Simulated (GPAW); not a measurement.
# Bands by layer and vacuum level of bilayer T-TaS2

Aim: the bands that angle-resolved photoemission would see on bilayer T-TaS2, and the vacuum level. The plain 1×1 cell leaves out the charge-density wave that the real sheet forms. Spin–orbit coupling is left out of the bands unless a step names it.

Main program and level: GPAW 26.7.0; DFT, PBEsol, PAW datasets of GPAW, plane waves, scalar-relativistic.

Most raw output is cut from this account.

## (1) The starting structure

It takes space group P-3m1 (No. 164, trigonal). The conventional cell has a = 3.350 Å, b = 3.350 Å, c = 5.860 Å, α = 90.00°, β = 90.00°, γ = 120.00°. Nearest to Ta lie 6 S at 2.43 Å. Nearest to S lie 3 Ta at 2.43 Å. Farther neighbours and most contacts between anions are not listed.

As a file:

```cif
data_structure
_symmetry_space_group_name_H-M 'P 1'
_symmetry_Int_Tables_number 1
_cell_length_a 3.3500
_cell_length_b 3.3500
_cell_length_c 5.8600
_cell_angle_alpha 90.000
_cell_angle_beta 90.000
_cell_angle_gamma 120.000
_cell_volume 56.95
loop_
_atom_site_label
_atom_site_type_symbol
_atom_site_fract_x
_atom_site_fract_y
_atom_site_fract_z
_atom_site_occupancy
Ta1 Ta 0.00000 0.00000 0.00000 1
S2 S 0.66667 0.33333 0.75000 1
S3 S 0.33333 0.66667 0.25000 1
```

## (2) The crystal that the slab is cut from

The crystal itself, as given and without relaxation, is the reference for what the surface changes.

File run.py:

```python
import json
import numpy as np
from ase import Atoms
from ase.parallel import paropen
from gpaw import GPAW, PW, FermiDirac, Mixer, MixerDif, setup_paths

setup_paths.insert(0, '.')
atoms = Atoms(['Ta', 'S', 'S'],
              cell=[[3.35, 0.0, 0.0], [-1.675, 2.901185, 0.0], [0.0, 0.0, 5.86]],
              scaled_positions=[[0.0, 0.0, 0.0], [0.666667, 0.333333, 0.75], [0.333333, 0.666667, 0.25]],
              pbc=(True, True, True))
params = dict(mode=PW(420),
              xc='PBEsol',
              kpts={'size': (12, 12, 4), 'gamma': True},
              occupations=FermiDirac(0.02),
              nbands=-4,
              maxiter=200,
              txt='gs.txt')
atoms.calc = calc = GPAW(**params)
atoms.get_potential_energy()
ef = calc.get_fermi_level()
nk, ns = len(calc.get_ibz_k_points()), calc.get_number_of_spins()
out = dict(free=atoms.get_potential_energy(force_consistent=True), ef=ef, nel=calc.get_number_of_electrons(), cell=atoms.cell[:], frac=atoms.get_scaled_positions(wrap=False),
           eig=[[calc.get_eigenvalues(k, s) for k in range(nk)] for s in range(ns)], forces=atoms.get_forces(apply_constraint=False))
with paropen('out.json', 'w') as f:
    json.dump(out, f, default=lambda a: a.tolist())
```

Run with:

```sh
> gpaw-setup -f PBEsol Ta > setup.log
> gpaw-setup -f PBEsol S > setup.log
> OMP_NUM_THREADS=1 mpirun -n 4 gpaw python run.py > run.log
```

It took 12 s on 4 MPI ranks of Intel Xeon 6975P-C (Granite Rapids), shared host; 48 s of CPU time.

This step gave:

```
free energy  : -22.50 eV
Fermi energy : 7.931 eV
```

## (3) Relaxing the atoms

System of this step: TaS2. The cell holds 6 atoms: 4 S and 2 Ta. Its edges and angles: a = 3.350 Å, b = 3.350 Å, c = 23.790 Å, α = 90.0°, β = 90.0°, γ = 120.0°. It derives from TaS2. How the cell was made: sheets cut from a layered crystal; 2 sheets. Regions: L1, 1 atom (1 S); L2, 1 atom (1 Ta); L3, 1 atom (1 S); rest, 3 atoms (2 S and 1 Ta). Vacuum lies along c.

The cut or typed positions aren't at rest, and spectra shift with geometry, so the relaxation comes first.

File run.py:

```python
import json
import numpy as np
from ase import Atoms
from ase.parallel import paropen
from gpaw import GPAW, PW, FermiDirac, Mixer, MixerDif, setup_paths
from ase.constraints import FixAtoms
from ase.optimize import BFGS

setup_paths.insert(0, '.')
atoms = Atoms(['S', 'Ta', 'S', 'S', 'Ta', 'S'],
              cell=[[3.35, 0.0, 0.0], [-1.675, 2.901185, 0.0], [0.0, 0.0, 23.79]],
              scaled_positions=[[0.333333, 0.666667, 0.684741], [0.0, 0.0, 0.623161], [0.666667, 0.333333, 0.56158], [0.333333, 0.666667, 0.43842], [0.0, 0.0, 0.376839], [0.666667, 0.333333, 0.315259]],
              pbc=(True, True, True))
params = dict(mode=PW(420),
              xc='PBEsol',
              kpts={'size': (6, 6, 1), 'gamma': True},
              occupations=FermiDirac(0.02),
              nbands=-8,
              maxiter=200,
              txt='gs.txt',
              mixer=Mixer(0.05, 8, 80))
atoms.calc = calc = GPAW(**params)
opt = BFGS(atoms, trajectory='relax.traj', logfile='relax.log')
done = opt.run(fmax=0.03, steps=45)
atoms.get_potential_energy()
ef = calc.get_fermi_level()
nk, ns = len(calc.get_ibz_k_points()), calc.get_number_of_spins()
out = dict(free=atoms.get_potential_energy(force_consistent=True), ef=ef, nel=calc.get_number_of_electrons(), cell=atoms.cell[:], frac=atoms.get_scaled_positions(wrap=False),
           eig=[[calc.get_eigenvalues(k, s) for k in range(nk)] for s in range(ns)], forces=atoms.get_forces(apply_constraint=False), done=bool(done))
out['v'] = calc.get_electrostatic_potential().mean(axis=(0, 1))
with paropen('out.json', 'w') as f:
    json.dump(out, f, default=lambda a: a.tolist())
```

Run with:

```sh
> gpaw-setup -f PBEsol S > setup.log
> gpaw-setup -f PBEsol Ta > setup.log
> OMP_NUM_THREADS=1 mpirun -n 4 gpaw python run.py > run.log
```

It took 34 s on 4 MPI ranks.

Step by step:

```csv
step,energy less that of the first step (eV),largest force (eV/Å)
1,0.0000,0.8373
2,-0.0349,0.6791
3,-0.1000,0.0293
```

The atoms that moved most (Å):

| atom | dx | dy | dz | length |
| --- | --- | --- | --- | --- |
| S3 | 0.000 | 0.000 | -0.062 | 0.062 |
| S4 | 0.000 | 0.000 | 0.062 | 0.062 |
| S1 | 0.000 | 0.000 | 0.061 | 0.061 |
| S6 | 0.000 | 0.000 | -0.061 | 0.061 |

The relaxed structure:

```xyz
6
Lattice="3.3500 0.0000 0.0000 -1.6750 2.9012 0.0000 0.0000 0.0000 23.7900" Properties=species:S:1:pos:R:3
S     0.0000    1.9341   16.3508
Ta    0.0000    0.0000   14.8255
S     1.6750    0.9671   13.2983
S     0.0000    1.9341   10.4917
Ta    0.0000    0.0000    8.9645
S     1.6750    0.9671    7.4392
```

Numbers from this step:

```
free energy               : -45.00 eV
Fermi energy              : 1.339 eV
work function, upper face : 5.098 eV
work function, lower face : 5.098 eV
```

The relaxation ends 17 meV an atom lower, with a reported largest force of 0.029 eV/Å.

## (4) Layer-resolved bands, DOS and potential

The main run: bands along the zone's path, each state's share in the top and middle regions, the DOS and the planar potential.

File run.py:

```python
import json
import numpy as np
from ase import Atoms
from ase.parallel import paropen
from gpaw import GPAW, PW, FermiDirac, Mixer, MixerDif, setup_paths

setup_paths.insert(0, '.')
atoms = Atoms(['S', 'Ta', 'S', 'S', 'Ta', 'S'],
              cell=[[3.35, 0.0, 0.0], [-1.675, 2.901185, 0.0], [0.0, 0.0, 23.79]],
              scaled_positions=[[0.333333, 0.666668, 0.687296], [0.0, -0.0, 0.623182], [0.666666, 0.333333, 0.558986], [0.333334, 0.666667, 0.441014], [-0.0, 0.0, 0.376818], [0.666667, 0.333332, 0.312704]],
              pbc=(True, True, True))
params = dict(mode=PW(420),
              xc='PBEsol',
              kpts={'size': (12, 12, 1), 'gamma': True},
              occupations=FermiDirac(0.02),
              nbands=-8,
              maxiter=200,
              txt='gs.txt',
              mixer=Mixer(0.05, 8, 80))
atoms.calc = calc = GPAW(**params)
atoms.get_potential_energy()
ef = calc.get_fermi_level()
nk, ns = len(calc.get_ibz_k_points()), calc.get_number_of_spins()
out = dict(free=atoms.get_potential_energy(force_consistent=True), ef=ef, nel=calc.get_number_of_electrons(), cell=atoms.cell[:], frac=atoms.get_scaled_positions(wrap=False),
           eig=[[calc.get_eigenvalues(k, s) for k in range(nk)] for s in range(ns)], forces=atoms.get_forces(apply_constraint=False))
out['v'] = calc.get_electrostatic_potential().mean(axis=(0, 1))
out['site_potential'] = calc.get_atomic_electrostatic_potentials()
dos = calc.dos(shift_fermi_level=False)
e = ef + np.arange(-30, 12, 0.05)
out['e'], out['dos'] = e - ef, dos.raw_dos(e, width=0.12)
kpts = [[0.333333, 0.333333, 0.0], [0.316667, 0.316667, 0.0], [0.3, 0.3, 0.0], [0.283333, 0.283333, 0.0], ..., [0.35, 0.3, 0.0]]  # list cut here
bands = calc.fixed_density(kpts=kpts, symmetry='off', txt='bands.txt', convergence={'bands': -2})
out['band_e'] = [[bands.get_eigenvalues(k, s) for k in range(len(kpts))] for s in range(ns)]
bands.write('bands.gpw', mode='all')
with paropen('out.json', 'w') as f:
    json.dump(out, f, default=lambda a: a.tolist())
```

The job ended after 80 s (4 MPI ranks).

Numbers from this step:

| Item | Value |
| --- | --- |
| free energy | -45.07 eV |
| Fermi energy | 1.295 eV |
| work function, upper face | 5.154 eV |
| work function, lower face | 5.154 eV |
| DOS at the Fermi level | 3.014 states/eV/cell |

A(k,E), total over k along the path and E. Zero: Fermi level.

Ten even steps from '0' (0.0 eV⁻¹) to '9' (7.5 eV⁻¹), each cell a mean:
```
001222111100000121000012200000
002443100000000000001343443000
131001220000000000146532345631
631000012100000024641000000256
664322111221012463100000000025
013554344553236410000000000220
000013344459995310000000002100
000000000001210133200000021000
000000000016762000233222310000
000000001253025420001122000000
000001333542224456543343100000
000133124510001422333222420000
113310344112121120012111254321
864237631111211144222222124368
456873133357775324345655556764
014322422331002322322234433410
342125543100000123432233333243
964465322100000122332210011359
134310012112221112123000000231
000000000121112100001321133100
000000000000000000000023210000
000000000000000000000000000000
```
Columns: k along the path (Å⁻¹) from 0 to 2.96; rows upwards: E (eV) from -7.7 to 3.49.

A(k,E), top over k along the path and E. Zero: Fermi level.

Ten even steps from '_' (0.01 eV⁻¹) to '@' (2.95 eV⁻¹), each cell a mean:
```
____..::::::........__________......________..--::__________
____--====--..__________________________..--++====++--______
..--::____..--::____________________..==**++------==++**--..
**--..________..::..____________::==**==..____________::++**
****==--::........::::______..--++--..__________________::++
__..--====------====++::::::++==______________________::::__
________..::------==++@@@@@@==--..__________________::..____
______________________..::..__..----..____________::..______
______________________==++==..______::----::::..::..________
________________..::==::__..==--..______....::::____________
____________::::::==--......----======--::::::::..__________
________::::....----..______..--..::::::::::::::--::________
__..::::..__::----..............::____............==--::..__
##++--..::++==::................----::..............--::++##
--==++##**::..::----==**##**==--::--::--============++**==--
__..--::::::--::..::--..____::--::..--::::::--------::--..__
::--....::++++==::..__________..::------::::::::::::::::--::
##==----==--::::::..__________..::::::::......______..::--##
__::::::..____........::::::..........::::____________::::..
__________________..............________..::......::::..____
____________________________________________..::::..________
____________________________________________________________
```
Columns: k along the path (Å⁻¹) from 0 to 2.96; rows upwards: E (eV) from -7.7 to 3.49.

A(k,E), middle over k along the path and E. Zero: Fermi level.

Values in eV⁻¹, 12 rows by 16 columns, each cell a mean:
```
0.04 0.26 0.45 0.33 0.24 0.14 0.04 0.10 0.27 0.20 0.07 0.24 0.27 0.25 0.10 0.04
0.47 0.15 0.09 0.34 0.31 0.07 0.03 0.04 0.13 0.43 0.69 0.33 0.10 0.20 0.53 0.56
0.72 0.81 0.56 0.50 0.68 0.64 0.44 0.56 0.95 0.56 0.10 0.03 0.02 0.02 0.13 0.62
0.04 0.15 0.47 0.58 0.66 1.02 1.12 1.08 0.54 0.15 0.05 0.03 0.03 0.17 0.44 0.06
0.02 0.03 0.04 0.06 0.09 0.36 1.60 0.96 0.22 0.49 0.56 0.51 0.50 0.48 0.05 0.02
0.03 0.04 0.11 0.55 0.83 1.42 0.50 1.06 1.19 1.03 0.76 0.82 0.83 0.12 0.04 0.03
0.17 0.61 0.79 0.71 1.19 0.63 0.26 0.40 0.94 0.59 0.83 0.62 0.62 1.08 0.55 0.17
1.94 1.28 1.48 1.19 0.86 0.63 1.03 0.75 0.78 1.10 0.86 1.07 0.93 1.00 1.53 1.94
0.40 1.15 0.70 0.88 0.60 0.55 0.27 0.45 0.55 0.67 0.76 0.87 1.12 1.08 0.97 0.43
1.95 1.17 1.35 1.01 0.44 0.20 0.12 0.16 0.29 0.71 0.95 0.58 0.52 0.58 0.77 1.85
0.20 0.41 0.13 0.10 0.32 0.38 0.42 0.40 0.37 0.24 0.35 0.69 0.44 0.61 0.77 0.27
0.03 0.03 0.02 0.02 0.02 0.03 0.06 0.05 0.02 0.02 0.02 0.08 0.35 0.18 0.05 0.03
```
Columns: k along the path (Å⁻¹) from 0 to 2.96; rows upwards: E (eV) from -7.7 to 3.49.

Peaks of A(k,E) at the labelled points: for each region the eleven nearest the zero at most, each over 6 % of that point's highest, and the highest may be left out; weight and spread sum the levels within three half widths or 0.3 eV, so near peaks share levels. Peaks of the spectral function, the first 40 of 68 rows:

```csv
point,weight on,E (eV),A (1/eV),weight near the peak,rms spread of levels (eV)
K,total,-5.38,12.57,6,0.104
K,total,-3.62,11.99,5,0.067
K,total,-3.28,4.846,3,0.115
K,total,1.44,11.91,4,0.032
K,total,1.86,7.018,2,0
K,top,-5.28,4.124,1.826,0.106
K,top,-3.62,3.81,1.658,0.068
K,top,1.42,4.817,1.618,0.032
K,top,1.86,2.728,0.775,0
K,middle,-5.4,6.029,2.348,0.078
K,middle,-3.64,4.43,1.684,0.063
K,middle,-3.28,2.088,0.981,0.122
K,middle,1.44,2.328,0.763,0.03
K,middle,1.86,1.562,0.45,0
Γ,total,-6.66,3.264,1,0
Γ,total,-5.92,3.263,1,0
Γ,total,-3.84,12.65,4,0.01
Γ,total,-3.14,3.51,1,0
Γ,total,-1.94,3.367,1,0
Γ,total,-0.7,10.76,4,0.046
Γ,total,0.12,14,5,0.057
Γ,total,0.84,3.582,1,0
Γ,top,-6.66,1.083,0.331,0
Γ,top,-5.92,1.275,0.392,0
Γ,top,-3.84,4.61,1.459,0.01
Γ,top,-3.14,1.135,0.32,0
Γ,top,-1.94,1.13,0.336,0
Γ,top,-0.7,2.952,1.085,0.046
Γ,top,0.12,5.722,2.018,0.054
Γ,top,0.84,1.028,0.275,0
Γ,middle,-6.66,1.098,0.339,0
Γ,middle,-5.92,0.712,0.215,0
Γ,middle,-3.84,3.428,1.081,0.01
Γ,middle,-3.14,1.239,0.36,0
Γ,middle,-1.94,1.106,0.327,0
Γ,middle,-0.7,4.855,1.829,0.046
Γ,middle,0.12,2.554,0.964,0.066
Γ,middle,0.84,1.525,0.449,0
M,total,-4.28,6.431,2,0.03
M,total,-3.88,5.807,2,0.045
```

From the Fermi level. Planar mean, electrostatic potential against z:

z (Å), planar mean, electrostatic potential (eV) and a bar from the least value:
```
      0.0        5.2 ##############################
      0.5        5.2 ##############################
      1.0        5.2 ##############################
      1.5        5.2 ##############################
      2.0        5.2 ##############################
      2.5        5.2 ##############################
      3.0        5.2 ##############################
      3.5        5.2 ##############################
      4.0        5.2 ##############################
      4.5        5.1 ##############################
      5.0        5.1 ##############################
      5.5        5.1 ##############################
      6.0        4.7 #############################
      6.5        2.8 ###########################
      7.0       -5.4 ##################
      7.5      -16.7 #####
      8.0       -7.2 ################
      8.5      -12.7 ##########
      9.0      -21.0 
      9.5      -11.0 ###########
     10.0       -7.9 ###############
     10.5      -17.0 #####
     11.0       -3.6 ####################
     11.5        3.2 ############################
     12.0        4.1 #############################
     12.5        1.4 ##########################
     13.0       -9.8 #############
     13.5      -14.3 ########
     14.0       -6.9 ################
     14.5      -16.2 #####
     15.0      -19.5 ##
     15.5       -8.4 ##############
     16.0      -10.5 ############
     16.5      -14.5 #######
     17.0       -0.6 #######################
     17.5        4.0 #############################
     18.0        4.9 ##############################
     18.5        5.1 ##############################
     19.0        5.1 ##############################
     19.5        5.2 ##############################
     20.0        5.2 ##############################
     20.5        5.2 ##############################
     21.0        5.2 ##############################
     21.5        5.2 ##############################
     22.0        5.2 ##############################
     22.5        5.2 ##############################
     23.0        5.2 ##############################
     23.5        5.2 ##############################
```

The DOS has structure finer than the step of the table below, so its rows give means over 0.5 eV, whole bins alone (the curve runs from -16.1 to 3.05 eV). Peaks (eV: height): -13.05: 9.04, -5.25: 7.19, -3.85: 12.3, -2.45: 7.43, 0.15: 3.82, 2.35: 5.18, 2.75: 5.28.

The DOS by E, zero at the Fermi level; means over each step:

```csv
E (eV),DOS (states/eV/cell)
-15.5,0
-15.0,0.113
-14.5,0.910
-14.0,1.24
-13.5,3.28
-13.0,7.85
-12.5,2.61
-12.0,6.0e-4
-11.5,0
-11.0,0
-10.5,0
-10.0,0
-9.5,0
-9.0,0
-8.5,0
-8.0,0
-7.5,0
-7.0,0.237
-6.5,1.88
-6.0,3.23
-5.5,4.38
-5.0,5.12
-4.5,3.98
-4.0,8.81
-3.5,5.89
-3.0,3.68
-2.5,5.74
-2.0,3.14
-1.5,1.54
-1.0,1.09
-0.5,2.07
0.0,2.89
0.5,2.53
1.0,3.05
1.5,3.26
2.0,3.10
2.5,4.05
```

Electrostatic potential energy averaged over the atom's compensation charge by atom:

```
atom  electrostatic potential energy averaged over the atom's compensation charge (eV)
  S1                                                                              -186
 Ta2                                                                               -91
  S3                                                                              -186
  S4                                                                              -186
 Ta5                                                                               -91
  S6                                                                              -186
```

States with weight above 0.08 nearest the zero at K of the zone, within the window kept, -6.8 to 3.5 eV (levels that the program groups as degenerate share a row):

| E (eV) | weight, total | weight, top | weight, middle |
| --- | --- | --- | --- |
| -5.36 | 1.00 | 0.32 | 0.37 |
| -5.27 | 2.00 | 0.98 | 0.05 |
| -3.66 | 2.00 | 0.60 | 0.80 |
| -3.62 | 1.00 | 0.30 | 0.40 |
| -3.51 | 2.00 | 0.76 | 0.48 |
| -3.27 | 1.00 | 0.25 | 0.50 |
| 1.38 | 1.00 | 0.43 | 0.14 |
| 1.41 | 1.00 | 0.43 | 0.14 |
| 1.46 | 2.00 | 0.76 | 0.48 |
| 1.85 | 2.00 | 0.78 | 0.45 |

States with weight above 0.08 nearest the zero at Γ of the zone, within the window kept, -6.8 to 3.5 eV (levels that the program groups as degenerate share a row):

```
E (eV)  weight, total  weight, top  weight, middle
 -3.84           2.00         0.72            0.55
 -3.82           2.00         0.74            0.53
 -3.14           1.00         0.32            0.36
 -1.94           1.00         0.34            0.33
 -0.74           2.00         0.54            0.92
 -0.65           2.00         0.55            0.91
  0.11           2.00         0.83            0.33
  0.12           2.00         0.83            0.33
  0.26           1.00         0.35            0.30
  0.84           1.00         0.28            0.45
```

States with weight above 0.08 nearest the zero at M of the zone, within the window kept, -6.8 to 3.5 eV (levels that the program groups as degenerate share a row):

```
E (eV)  weight, total  weight, top  weight, middle
 -3.15           1.00         0.34            0.32
 -2.47           1.00         0.34            0.33
 -2.02           1.00         0.29            0.41
 -1.84           1.00         0.28            0.44
 -1.20           1.00         0.39            0.23
 -0.96           1.00         0.30            0.40
  2.51           1.00         0.48            0.05
  2.51           1.00         0.48            0.05
  3.08           1.00         0.44            0.11
  3.09           1.00         0.44            0.12
```

The largest force component on a free atom is 0.064 eV/Å, so the geometry isn't quite at rest for these settings. The work function differs by 0.06 eV from that of the relaxation's coarser mesh, a measure of the mesh error.

## (5) What came out

```yaml
work_function: 5.15 eV
```

The Fermi level of bilayer T-TaS2 lies 5.15 eV below the vacuum. The run has no spin polarisation and ends without a clear gap; magnetic or distorted states weren't searched for. This material forms a charge-density wave below an ordering temperature, which the 1×1 cell can't hold. The k-mesh is coarse for a metal, so the DOS at the Fermi level and fine peaks carry mesh artefacts. The in-plane lattice is the parent's, not this functional's own. Small or evenly spaced maxima in the DOS and spectra can be ripples of the k-mesh. Spin–orbit coupling is left out, which matters for the heavy atoms here.

[Logs are printed without paths, hosts, clocks, repeated set-up lines and the standing remarks that a program may print on its own settings, such as how far it seeks lower states.]

[Hosts, paths, dates, database ids (printed as entryN), source tags and the programs' standing remarks are cut or masked in the printed files.]

[Maps of the electrostatic potential energy from the unnamed code leave out the sawtooth potential of an applied field or a dipole correction, so their vacuum need not be flat; work functions include it.]
